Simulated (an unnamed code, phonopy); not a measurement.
Records of electronic-structure calculations.

## Ge (Germanium, Fd-3m): a volume series of phonon spectra

It takes space group Fd-3m (No. 227, cubic). The conventional cell has a = 5.621 Å, b = 5.621 Å, c = 5.621 Å, α = 90.00°, β = 90.00°, γ = 90.00°. Nearest to Ge lie 4 Ge at 2.43 Å.

| Item | Value |
| --- | --- |
| method | DFT LDA, scalar-relativistic, plane waves, PAW; PAW set soft_1 |
| program | unnamed code and phonopy 4.10.0 |
| settings of one run | cutoff 420 eV, 16×16×16 k-mesh, Methfessel-Paxton occupations, smearing width 0.2 eV, search for lower states off, 4×4×4 q-mesh, PAW set soft 1 |
| cost | 14 runs, 18 min in all on 8 threads of Arm Neoverse V2, shared host (the runs of this entry) |
| notes | The fit leaves out the electrons’ free energy, which adds to C_P and to the expansion of a metal at high temperature. This functional closes the gap of a crystal that is a semiconductor, so the runs use smearing; on a Γ-centred mesh partly filled states at the band edge can then soften the optical modes and make the results hang on the k-mesh, which was not tested here. The gap is near zero in part of this series and the runs use smearing, so partly filled states at the band edge can make or hide a soft mode on these k-meshes; denser meshes were not tried. |
| volume expansion coefficient at 300 K | 19.55 1e-6/K |
| isothermal bulk modulus at 300 K | 68.46 GPa |
| C_P at 300 K | 23.20 J/mol-atom/K |
| Grüneisen parameter at 300 K | 0.781 |
| mean mode Grüneisen parameter at 300 K | 0.763 |

Near room temperature Germanium expands by 19.6 × 10⁻⁶/K in volume by LDA, with C_P = 23.2 J/(mol K) per mole of atoms and B_T = 68.5 GPa. C_P at room temperature is 93 % of the classical 3R an atom.

[Hosts, paths, dates, database ids (printed as entryN), source tags and the programs' standing remarks are cut or masked in the printed files.]

[A step with changed settings may run another functional than the one named; its input shows which.]
